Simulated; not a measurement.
# SnO2 (Cassiterite): band gap by G0W0 on HSE06

How far does one-shot GW move the HSE06 gap of SnO2 (Cassiterite)?

Method: HSE06, then G0W0 on it, plane waves, PAW.

**Experimental background.**

- Gap 3.6 eV: experimental gap quoted from earlier work; bulk crystal (quoted in “Study on the Photocatalytic Properties of Flower-Shaped SnO2”, 2022, pmc:9565917).

Most raw output is cut from this account.

In doubt: masses and optical values from hybrid runs of this build are listed as unsure (step 3), which bears on the screening that GW takes from such a start.

## 1. Set-up

Symmetry: P4_2/mnm, No. 136, tetragonal system. Conventional cell: a = 4.738 Å, b = 4.738 Å, c = 3.187 Å, α = 90.00°, β = 90.00°, γ = 90.00°. Nearest to Sn lie 6 O at 2.05 to 2.06 Å. Nearest to O lie 3 Sn at 2.05 to 2.06 Å. Farther neighbours and most contacts between anions are not listed.

The cell and positions come from the Crystallography Open Database and are kept as given unless a step says otherwise. The default PAW set here is soft_2. Its files were made with PBE.

## 2. The starting point: HSE06

HSE06 mixes in a quarter of exact exchange at short range. Exchange couples all pairs of k points, which makes a full band path dear, so levels are read on the mesh and at chosen points.

This step: DFT, HSE06, plane waves, PAW.

Contents of input.yaml:

```yaml
crystal:
  lattice:
    - [4.738, 0.0, 0.0]
    - [0.0, 4.738, 0.0]
    - [0.0, 0.0, 3.1865]
  atoms:
    - { symbol: Sn, position: [0.0, 0.0, 0.0] }
    - { symbol: Sn, position: [0.5, 0.5, 0.5] }
    - { symbol: O, position: [0.3071, 0.3071, 0.0] }
    - { symbol: O, position: [0.1929, 0.8071, 0.5] }
    - { symbol: O, position: [0.6929, 0.6929, 0.0] }
    - { symbol: O, position: [0.8071, 0.1929, 0.5] }
kpoints:
  mp_grid: { grid: [4, 4, 4] }
  band_path:
    path:
      - [0.0, 0.0, 0.0]
      - [0.0, 0.5, 0.0]
      - [0.5, 0.5, 0.0]
      - [0.0, 0.0, 0.5]
      - [0.0, 0.5, 0.5]
      - [0.5, 0.5, 0.5]
    npoints: 1
hamiltonian:
  xc: hse06
scf:
  occupations: { method: fixed }
  n_extra_bands: 6
output:
  eigenvalues: true
```

On the command line:

```sh
dft run input.yaml --threads 3 --pin off --max-ram 64512MiB --backend cuda --events-out ev --progress --plain --runs-dir out --devices 1 --max-vram 24GiB  # rebuilt from the run's record
```

Elapsed: 20 s, on 1 × NVIDIA H100 80GB HBM3 (shared by 3 runs) with 3 threads of AMD EPYC 7R13 (Zen 3), shared host; peak memory 1.3 GiB; 26 s of CPU time.

This step gave:

| Property | Result |
| --- | --- |
| gap | 3.041 eV |
| valence top at | Γ |
| conduction bottom at | Γ |
| least direct gap | 3.041 eV |
| exact-exchange fraction | 0.25 |

The gap is direct, at Γ.

## 3. One-shot GW

G0W0 replaces the xc potential by the self-energy, built once from these orbitals. Only a window of levels is corrected, while the sums run over the empty bands that the input names. This step takes hard PAW files.

This step: G0W0 on HSE06, plane waves, PAW.

Contents of input.yaml:

```yaml
crystal:
  lattice:
    - [4.738, 0.0, 0.0]
    - [0.0, 4.738, 0.0]
    - [0.0, 0.0, 3.1865]
  atoms:
    - { symbol: Sn, position: [0.0, 0.0, 0.0] }
    - { symbol: Sn, position: [0.5, 0.5, 0.5] }
    - { symbol: O, position: [0.3071, 0.3071, 0.0] }
    - { symbol: O, position: [0.1929, 0.8071, 0.5] }
    - { symbol: O, position: [0.6929, 0.6929, 0.0] }
    - { symbol: O, position: [0.8071, 0.1929, 0.5] }
kpoints:
  mp_grid: { grid: [4, 4, 6] }
hamiltonian:
  xc: hse06
  pseudopotentials: { kind: paw, source: dft }
scf:
  occupations: { method: fixed }
gw:
  n_empty_bands: 459
  ecut_chi: 200
  qp_bands: [v2, c2]
  qp_kpoints: band_edges
  screening: { model: contour_deformation }
```

It took 2.5 min on 1 × NVIDIA H100 80GB HBM3 (shared by 3 runs) with 3 threads; peak memory 3.8 GiB; 3.5 min of CPU time.

Numbers from this step:

* bands summed: 493
* RPA ε∞ on this mesh (eigenvalues): 3.315, 3.315, 3.615
* plane waves in the screening matrix: 471
* q-points in the mesh: 96
* G0W0 gap on the mesh: 3.865 eV
* k of the valence top: 0, 0, 0
* k of the conduction bottom: 0, 0, 0
* starting gap on the mesh: 3.053 eV
* Z at the valence top: 0.7895
* Z at the conduction bottom: 0.8528
* least direct G0W0 gap on the computed points: 3.865 eV

The gap on the mesh goes from 3.05 eV to 3.86 eV, a correction of +0.81 eV. Between the two edge states, bare exchange in place of the xc potential would open the gap by 8.81 eV, and correlation takes back 8.00 eV.

Limits: finite bands, cutoff and mesh; no spin-orbit coupling. v1 is the top filled band, c1 the lowest empty one. The levels before and after the correction (eV, zero at the valence-band top of each column):

```csv
,conduction bottom,valence top
HSE06,3.05,0.00
G0W0,3.86,0.00
```

```csv
,level,occupation,energy (eV)
HSE06,Γ v2,2,-0.715
HSE06,Γ v1,2,0.000
HSE06,Γ c1,0,3.053
HSE06,Γ c2,0,8.200
G0W0,Γ v2,2,-0.714
G0W0,Γ v1,2,0.000
G0W0,Γ c1,0,3.865
G0W0,Γ c2,0,9.056
```

The parts of the quasiparticle energy at the two band edges (eV; QP = start + Σx + Σc − Vxc):

```csv
run,edge,start,Σx,Σc,Vxc,Z,QP
G0W0,valence top,9.79,-27.19,4.39,-22.49,0.79,9.48
G0W0,conduction bottom,12.85,-13.66,-3.60,-17.77,0.85,13.35
```

For a hybrid start, Vxc holds its share of exact exchange.

## 4. Summary of results

| Item | Value |
| --- | --- |
| HSE06 gap | 3.04 eV, direct |
| G0W0 gap on the mesh | 3.86 eV, from k = Γ to k = Γ |
| GW settings | 4×4×6 mesh, 459 empty bands, screening to 200 eV, hard PAW files |
| known limits | not at the basis limit; no spin-orbit coupling |

In words: G0W0 changes the gap by +0.81 eV, from 3.05 eV to 3.86 eV on the mesh: the valence edge shifts by −0.31 eV and the conduction edge by +0.50 eV on the run's own scale. Z is 0.79 and 0.85 at the edges, as usual for well-defined quasiparticles. The GW step took 2.5 min, about 7.6 times the 20 s of the HSE06 step. Bands and cutoff are finite, so the gap is not at the basis limit. The miss can reach some tenths of an eV and take either sign; the mesh is an error of its own. Against experiment, by G0W0@HSE06: the gap of 3.86 eV lies +0.26 eV from the measured 3.6 eV (kind not stated, quoted 2022). The calculation has static nuclei and no excitons; a measured gap holds zero-point and thermal motion, which mostly lowers it. The many-body steps are scalar-relativistic: spin-orbit coupling is not in them.

[Paths, hosts, dates, memory and timing lines, banners, echoed tables and standing remarks are left out of the program output.]

[Logs are printed without paths, hosts, clocks, repeated set-up lines and the standing remarks that a program may print on its own settings, such as how far it seeks lower states.]

[Runs of the session that timed out or met a known fault of the program may be left out.]

[Cells called generated may have been cut or substituted from an entry of the Crystallography Open Database or the Materials Project.]

[Hosts, paths, dates, database ids (printed as entryN), source tags and the programs' standing remarks are cut or masked in the printed files.]
